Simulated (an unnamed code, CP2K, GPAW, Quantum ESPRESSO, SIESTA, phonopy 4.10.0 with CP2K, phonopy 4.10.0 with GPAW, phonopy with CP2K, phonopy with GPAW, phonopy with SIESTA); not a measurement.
# Sn (I4_1/amd): modes at Γ in several programs

Is this structure of Sn (I4_1/amd) stable at the zone centre, and do the programs agree?

Program: GPAW 26.7.0. Level of theory: DFT LDA, scalar-relativistic, plane waves, GPAW PAW setups (first level). Results are calculated unless marked as measured.

Report form: the programs' logs are mostly left out.

## (1) Starting point

The structure is tetragonal, space group I4_1/amd (No. 141). The conventional cell has a = 5.880 Å, b = 5.880 Å, c = 3.199 Å, α = 90.00°, β = 90.00°, γ = 90.00°. Nearest to Sn lie 6 Sn at 3.05 to 3.20 Å.

## (2) A first look

A cheap run with smearing and empty bands tells whether the crystal has a gap, which sets the smearing width and the k meshes later on.

This step: DFT LDA, scalar-relativistic, plane waves, PAW; PAW set soft_1 (unnamed code).

input.yaml

```yaml
crystal:
  lattice:
    - [-2.9401404553, 2.9401404553, 1.5993019889]
    - [2.9401404553, -2.9401404553, 1.5993019889]
    - [2.9401404553, 2.9401404553, -1.5993019889]
  atoms:
    - { symbol: Sn, position: [0.75, 0.25, 0.5] }
    - { symbol: Sn, position: [0.0, 0.0, 0.0] }
kpoints:
  mp_grid: { grid: [6, 6, 6] }
hamiltonian:
  xc: lda
  pseudopotentials: { kind: paw, paw: { folder: soft_1 }, xc_functional: pbe }
scf:
  occupations: { method: gaussian, width: 0.1 }
output:
  forces: true
  stress: true
  eigenvalues: true
```

The run is started by

```bash
dft run input.yaml --threads 4 --pin off --max-ram 9216MiB --backend cpu --events-out ev --progress --plain --runs-dir out
```

Wall time 0.44 s (4 threads of Intel Xeon 6975P-C (Granite Rapids), shared host); peak memory 0.42 GiB; 1.2 s of CPU time.

Worked out from the results:

```yaml
pressure: -2.879 GPa
volume_per_atom: 27.65 Å³
gap_on_the_k_mesh: 0 eV
```

No gap opens on this mesh, so smearing is kept; the start stands at -2.9 GPa.

## (3) The level's own cell, Quantum ESPRESSO LDA

A level has its own equilibrium cell, which is sought here; levels that aren't relaxed below take the first one's cell. Plane waves with GBRV ultrasoft potentials: the basis doesn't move with the atoms and converges with the cutoff.

This step: DFT LDA, plane waves, GBRV ultrasoft pseudopotentials (Quantum ESPRESSO 7.5).

relax.py

```python
import os
import numpy as np
from ase.io import read, write
from ase.calculators.espresso import Espresso, EspressoProfile
from ase.constraints import FixSymmetry
from ase.optimize import BFGS
from ase.filters import FrechetCellFilter

def calculator(label):
    return Espresso(profile=EspressoProfile(command='mpirun -n 4 pw.x -nk 4', pseudo_dir=os.path.abspath('pseudo')), directory=label,
                    pseudopotentials={'Sn': 'Sn.upf'}, kpts=(14, 14, 14),
                    input_data=dict(ecutwfc=54.0, ecutrho=324.0, occupations='smearing', smearing='fd', degauss=0.00735, conv_thr=1e-10,
                                    mixing_beta=0.7, electron_maxstep=200, tprnfor=True, tstress=True))

atoms = read('POSCAR')
atoms.set_constraint(FixSymmetry(atoms, symprec=1e-3))
atoms.calc = calculator('relax')
opt = BFGS(FrechetCellFilter(atoms), trajectory='relax.traj')
if not opt.run(fmax=0.002, steps=80):
    raise RuntimeError('relaxation not converged')
print('cell', atoms.cell.cellpar().round(4), 'volume per atom', round(atoms.get_volume() / len(atoms), 4))
```

POSCAR

```
Sn
 1.0000000000000000
    -2.9401404552999999    2.9401404552999999    1.5993019889000000
     2.9401404552999999   -2.9401404552999999    1.5993019889000000
     2.9401404552999999    2.9401404552999999   -1.5993019889000000
 Sn 
   2
Direct
  0.7500000000000000  0.2500000000000001  0.5000000000000000
 -0.0000000000000000  0.0000000000000000  0.0000000000000000
```

The run is started by

```bash
python relax.py
```

The run was cut off at its time limit.

The time allotted to this level ran out, so this level gives no phonons.

## (4) The level's own cell, GPAW LDA

A level has its own equilibrium cell, which is sought here; levels that aren't relaxed below take the first one's cell. Plane waves don't move with the atoms and converge with the cutoff; the PAW setups add fixed atomic parts.

This step: DFT LDA, scalar-relativistic, plane waves, GPAW PAW setups (GPAW 26.7.0).

relax.py

```python
import os
import numpy as np
from ase.io import read, write
from gpaw import GPAW, PW, FermiDirac
from ase.constraints import FixSymmetry
from ase.optimize import BFGS
from ase.filters import FrechetCellFilter

def calculator(label):
    return GPAW(mode=PW(650), xc='LDA', kpts={'size': (14, 14, 14), 'gamma': True}, occupations=FermiDirac(0.1),
                convergence={'forces': 1e-4, 'density': 1e-7}, maxiter=200, txt=label + '.txt')

atoms = read('POSCAR')
atoms.set_constraint(FixSymmetry(atoms, symprec=1e-3))
atoms.calc = calculator('relax')
opt = BFGS(FrechetCellFilter(atoms), trajectory='relax.traj')
if not opt.run(fmax=0.002, steps=80):
    raise RuntimeError('relaxation not converged')
print('cell', atoms.cell.cellpar().round(4), 'volume per atom', round(atoms.get_volume() / len(atoms), 4))
```

POSCAR is that of step 3.

The run is started by

```bash
mpirun -n 4 gpaw python relax.py
```

The steps of the relaxation:

| step | energy less that of the first step (eV) | volume (Å³) |
| --- | --- | --- |
| 1 | 0.0000 | 55.30 |
| 2 | -0.0108 | 54.68 |
| 3 | -0.0316 | 51.92 |
| 4 | -0.0318 | 52.16 |
| 5 | -0.0318 | 52.14 |
| 6 | -0.0318 | 52.14 |
| 7 | -0.0318 | 52.14 |

| conventional cell, symmetrised | before | after | change |
| --- | --- | --- | --- |
| a (Å) | 5.880 | 5.767 | -1.9 % |
| b (Å) | 5.880 | 5.767 | -1.9 % |
| c (Å) | 3.199 | 3.135 | -2.0 % |
| volume (Å³/atom) | 27.65 | 26.07 | -5.7 % |

The relaxed structure:

```xyz
2
Lattice="-2.8836 2.8836 1.5676 2.8836 -2.8836 1.5676 2.8836 2.8836 -1.5676" Properties=species:S:1:pos:R:3 pbc="T T T"
Sn    0.0000    2.8836    0.7838
Sn    0.0000    0.0000    0.0000
```

Numbers from this step:

| Item | Value |
| --- | --- |
| volume per atom | 26.07 Å³ |

The cutoff is raised for this step, since the stress converges more slowly than the forces and a low one would shrink the cell.

## (5) Displaced cells, GPAW LDA (own cell)

At the zone centre all cells move alike, so single atoms of the unit cell are moved, by 0.01 Å along the few directions that symmetry leaves unlike.

forces.py

```python
import os
import numpy as np
from ase.io import read, write
from gpaw import GPAW, PW, FermiDirac
from glob import glob
from ase.parallel import parprint, world

def calculator(label):
    return GPAW(mode=PW(500), xc='LDA', kpts={'size': (14, 14, 14), 'gamma': True}, occupations=FermiDirac(0.1),
                convergence={'forces': 1e-4, 'density': 1e-7}, maxiter=200, txt=label + '.txt')

forces = []
for name in sorted(glob('POSCAR-*')):
    atoms = read(name, format='vasp')
    atoms.calc = calculator(name.replace('POSCAR', 'disp'))
    forces.append(atoms.get_forces())
    parprint(name, 'energy', round(atoms.get_potential_energy(), 6), 'eV  largest force', round(float(abs(forces[-1]).max()), 5), 'eV/A', flush=True)
if world.rank == 0:
    np.save('forces.npy', np.array(forces))
```

POSCAR

```
Sn
 1.0000000000000000
    -2.8835509999999998    2.8835509999999998    1.5675775999999999
     2.8835509999999993   -2.8835510000000006    1.5675776000000001
     2.8835510000000002    2.8835510000000011   -1.5675775999999999
 Sn 
   2
Direct
  0.7499999999999999  0.2500000000000001  0.4999999999999999
 -0.0000000000000000  0.0000000000000000  0.0000000000000000
```

displace.py

```python
import phonopy
from phonopy.interface.calculator import read_crystal_structure, write_supercells_with_displacements

cell, info = read_crystal_structure('POSCAR', interface_mode='vasp')
ph = phonopy.Phonopy(cell, supercell_matrix=[1, 1, 1], primitive_matrix='P')
ph.generate_displacements(distance=0.01)
write_supercells_with_displacements('vasp', ph.supercell, ph.supercells_with_displacements)
ph.save('phonopy_disp.yaml')
print(len(ph.supercells_with_displacements), 'displaced supercells of', len(ph.supercell), 'atoms')
```

The run is started by

```bash
python displace.py
mpirun -n 4 gpaw python forces.py
```

Worked out from the results:

```yaml
net_force_left_over_by_displaced_cell: 0 eV/Å
```

The largest force component is 0.026 eV/Å.

## (6) From forces to phonons, GPAW LDA (own cell)

Forces over shifts give the constants, symmetry fills in the rest, and the drift of the forces is removed so that the acoustic modes vanish at Γ.

phonons.py

```python
import numpy as np
import phonopy

ph = phonopy.load('phonopy_disp.yaml', produce_fc=False, is_nac=False)
f = np.load('forces.npy')
ph.forces = f - f.mean(axis=1, keepdims=True)
ph.produce_force_constants()
ph.symmetrize_force_constants()
ph.run_qpoints([[0, 0, 0]])
print('THz', np.round(ph.qpoints.frequencies[0], 3))
ph.set_irreps([0, 0, 0], degeneracy_tolerance=0.05)
ph.show_irreps()
```

The run is started by

```bash
python phonons.py
```

Worked out from the results:

* highest optical zone-centre mode (no LO-TO term): 133.5 cm⁻¹
* lowest optical zone-centre mode: 45.26 cm⁻¹

No LO-TO term; unit eigenvectors of the mass-weighted matrix. Modes at Γ:

```
mode  frequency (cm⁻¹)
   1               0.0
   2               0.0
   3               0.0
   4              45.3
   5             133.5
   6             133.5
```

Displacements in mode 4 (45.3 cm⁻¹), the largest set to 1:
```
Sn1  0.00  0.00 -1.00
Sn2  0.00  0.00  1.00
```

Displacements in mode 5 (133.5 cm⁻¹), the largest set to 1:
```
Sn1  0.00  1.00  0.00
Sn2  0.00 -1.00  0.00
```

The lowest optical mode at Γ lies at 45 cm⁻¹.

## (7) The level's own cell, CP2K LDA DZVP-MOLOPT-SR-GTH

A level has its own equilibrium cell, which is sought here; levels that aren't relaxed below take the first one's cell. Gaussian orbitals (DZVP-MOLOPT-SR-GTH) carry the states and a plane-wave grid the density; both limit the forces.

This step: DFT LDA, Gaussian and plane waves, DZVP-MOLOPT-SR-GTH basis, GTH pseudopotentials (CP2K 2026.2).

relax.py

```python
import os
import numpy as np
from ase.io import read, write
from ase.units import Rydberg
from ase.calculators.cp2k import CP2K
from ase.constraints import FixSymmetry
from ase.optimize import BFGS
from ase.filters import FrechetCellFilter

INP = '''&FORCE_EVAL
 &DFT
  &XC
   &XC_FUNCTIONAL PADE
   &END
  &END
  &MGRID
   REL_CUTOFF 60
  &END
  &QS
   EPS_DEFAULT 1E-12
  &END
  &KPOINTS
   SCHEME MONKHORST-PACK 16 16 16
   GAMMA_CENTERED T
  &END
  &SCF
   EPS_SCF 2E-8
   SCF_GUESS ATOMIC
   ADDED_MOS 8
   &DIAGONALIZATION
   &END
   &MIXING
    METHOD BROYDEN_MIXING
    ALPHA 0.2
    NBUFFER 10
   &END
   &SMEAR
    METHOD FERMI_DIRAC
    ELECTRONIC_TEMPERATURE 1160
   &END
  &END
 &END
&END'''

def calculator(label):
    return CP2K(command='mpirun -n 4 cp2k.psmp -s', label=label, xc=None, basis_set='DZVP-MOLOPT-SR-GTH', basis_set_file='BASIS_MOLOPT',
                potential_file='GTH_POTENTIALS', pseudo_potential='GTH-PADE', cutoff=800 * Rydberg, max_scf=200,
                stress_tensor=True, print_level='MEDIUM', inp=INP)

atoms = read('POSCAR')
atoms.set_constraint(FixSymmetry(atoms, symprec=1e-3))
atoms.calc = calculator('relax')
opt = BFGS(FrechetCellFilter(atoms), trajectory='relax.traj')
if not opt.run(fmax=0.002, steps=80):
    raise RuntimeError('relaxation not converged')
print('cell', atoms.cell.cellpar().round(4), 'volume per atom', round(atoms.get_volume() / len(atoms), 4))
```

POSCAR is that of step 5.

The run is started by

```bash
python relax.py
```

Relaxation path:

| step | energy less that of the first step (eV) | volume (Å³) |
| --- | --- | --- |
| 1 | 0.0000 | 52.14 |
| 2 | 0.0000 | 52.13 |
| 3 | 0.0000 | 52.11 |
| 4 | -0.0001 | 52.11 |

```
conventional cell, symmetrised  before  after  change
                         a (Å)   5.767  5.771  +0.1 %
                         b (Å)   5.767  5.771  +0.1 %
                         c (Å)   3.135  3.130  -0.2 %
              volume (Å³/atom)   26.07  26.06  -0.1 %
```

The relaxed structure:

```xyz
2
Lattice="-2.8854 2.8854 1.5648 2.8854 -2.8854 1.5648 2.8854 2.8854 -1.5648" Properties=species:S:1:pos:R:3 pbc="T T T"
Sn    0.0000    2.8854    0.7824
Sn    0.0000    0.0000    0.0000
```

Worked out from the results:

- volume per atom: 26.06 Å³

Its volume is 0.1 % below that of the first level.

## (8) Displaced cells, CP2K LDA DZVP-MOLOPT-SR-GTH (own cell)

forces.py

```python
import os
import numpy as np
from ase.io import read, write
from ase.units import Rydberg
from ase.calculators.cp2k import CP2K
from glob import glob

INP = '''&FORCE_EVAL
 &DFT
  &XC
   &XC_FUNCTIONAL PADE
   &END
  &END
  &MGRID
   REL_CUTOFF 60
  &END
  &QS
   EPS_DEFAULT 1E-12
  &END
  &KPOINTS
   SCHEME MONKHORST-PACK 16 16 16
   GAMMA_CENTERED T
  &END
  &SCF
   EPS_SCF 2E-8
   SCF_GUESS ATOMIC
   ADDED_MOS 8
   &DIAGONALIZATION
   &END
   &MIXING
    METHOD BROYDEN_MIXING
    ALPHA 0.2
    NBUFFER 10
   &END
   &SMEAR
    METHOD FERMI_DIRAC
    ELECTRONIC_TEMPERATURE 1160
   &END
  &END
 &END
&END'''

def calculator(label):
    return CP2K(command='mpirun -n 4 cp2k.psmp -s', label=label, xc=None, basis_set='DZVP-MOLOPT-SR-GTH', basis_set_file='BASIS_MOLOPT',
                potential_file='GTH_POTENTIALS', pseudo_potential='GTH-PADE', cutoff=800 * Rydberg, max_scf=200,
                stress_tensor=False, print_level='MEDIUM', inp=INP)

forces = []
for name in sorted(glob('POSCAR-*')):
    atoms = read(name, format='vasp')
    atoms.calc = calculator(name.replace('POSCAR', 'disp'))
    forces.append(atoms.get_forces())
    print(name, 'energy', round(atoms.get_potential_energy(), 6), 'eV  largest force', round(float(abs(forces[-1]).max()), 5), 'eV/A', flush=True)
    atoms.calc.close()
np.save('forces.npy', np.array(forces))
```

POSCAR

```
Sn
 1.0000000000000000
    -2.8854164000000000    2.8854163999999987    1.5647539999999989
     2.8854163999999995   -2.8854163999999995    1.5647539999999989
     2.8854163999999995    2.8854163999999991   -1.5647540000000000
 Sn 
   2
Direct
  0.7500000000000000  0.2500000000000000  0.5000000000000000
 -0.0000000000000000  0.0000000000000000  0.0000000000000000
```

displace.py is that of step 5.

The run is started by

```bash
python displace.py
python forces.py
```

The largest force component is 0.024 eV/Å.

## (9) Force constants by phonopy, CP2K LDA DZVP-MOLOPT-SR-GTH (own cell)

phonons.py is that of step 6.

The run is started by

```bash
python phonons.py
```

Worked out from the results:

| Property | Result |
| --- | --- |
| highest optical zone-centre mode (no LO-TO term) | 128.6 cm⁻¹ |
| lowest optical zone-centre mode | 48.05 cm⁻¹ |

No LO-TO term; unit eigenvectors of the mass-weighted matrix. Modes at Γ:

```csv
mode,frequency (cm⁻¹)
1,0.0
2,0.0
3,0.0
4,48.0
5,128.6
6,128.6
```

Displacements in mode 4 (48.0 cm⁻¹), the largest set to 1:
```
Sn1  0.00  0.00  1.00
Sn2  0.00  0.00 -1.00
```

Displacements in mode 6 (128.6 cm⁻¹), the largest set to 1:
```
Sn1  0.00  1.00  0.00
Sn2  0.00 -1.00  0.00
```

The highest optical mode goes from 134 cm⁻¹ in the first level to 129 cm⁻¹, in a cell 0.1 % smaller.

## (10) Side by side: GPAW LDA 500 (own cell) and CP2K LDA DZVP-MOLOPT-SR-GTH 800 (own cell)

Modes are matched by rank at each shared wavevector, so modes of unlike symmetry can be paired where their order differs.

Numbers from this step:

```
root-mean-square difference : 4.31 cm⁻¹
largest difference          : 4.9 cm⁻¹
```

Mode numbers are those of the first run; the acoustic modes at Γ are left out. Frequencies side by side, by row:

| q (reciprocal lattice) | mode | GPAW LDA 500 (own cell) (cm⁻¹) | CP2K LDA DZVP-MOLOPT-SR-GTH 800 (own cell) (cm⁻¹) |
| --- | --- | --- | --- |
| 0 0 0 | 4 | 45.26 | 48.05 |
| 0 0 0 | 5 | 133.5 | 128.6 |
| 0 0 0 | 6 | 133.5 | 128.6 |

The largest difference on the solved modes is 4.9 cm⁻¹, 3.7 % of the first level's highest frequency, between 134 and 129 cm⁻¹ as paired by rank.

(Part 1 of 2 ends here.)

[Host names and launcher messages were left out of these logs when they were recorded.]

[Logs are printed without paths, hosts, clocks, repeated set-up lines and the standing remarks that a program may print on its own settings, such as how far it seeks lower states.]

[Hosts, paths, dates, database ids (printed as entryN), source tags and the programs' standing remarks are cut or masked in the printed files.]
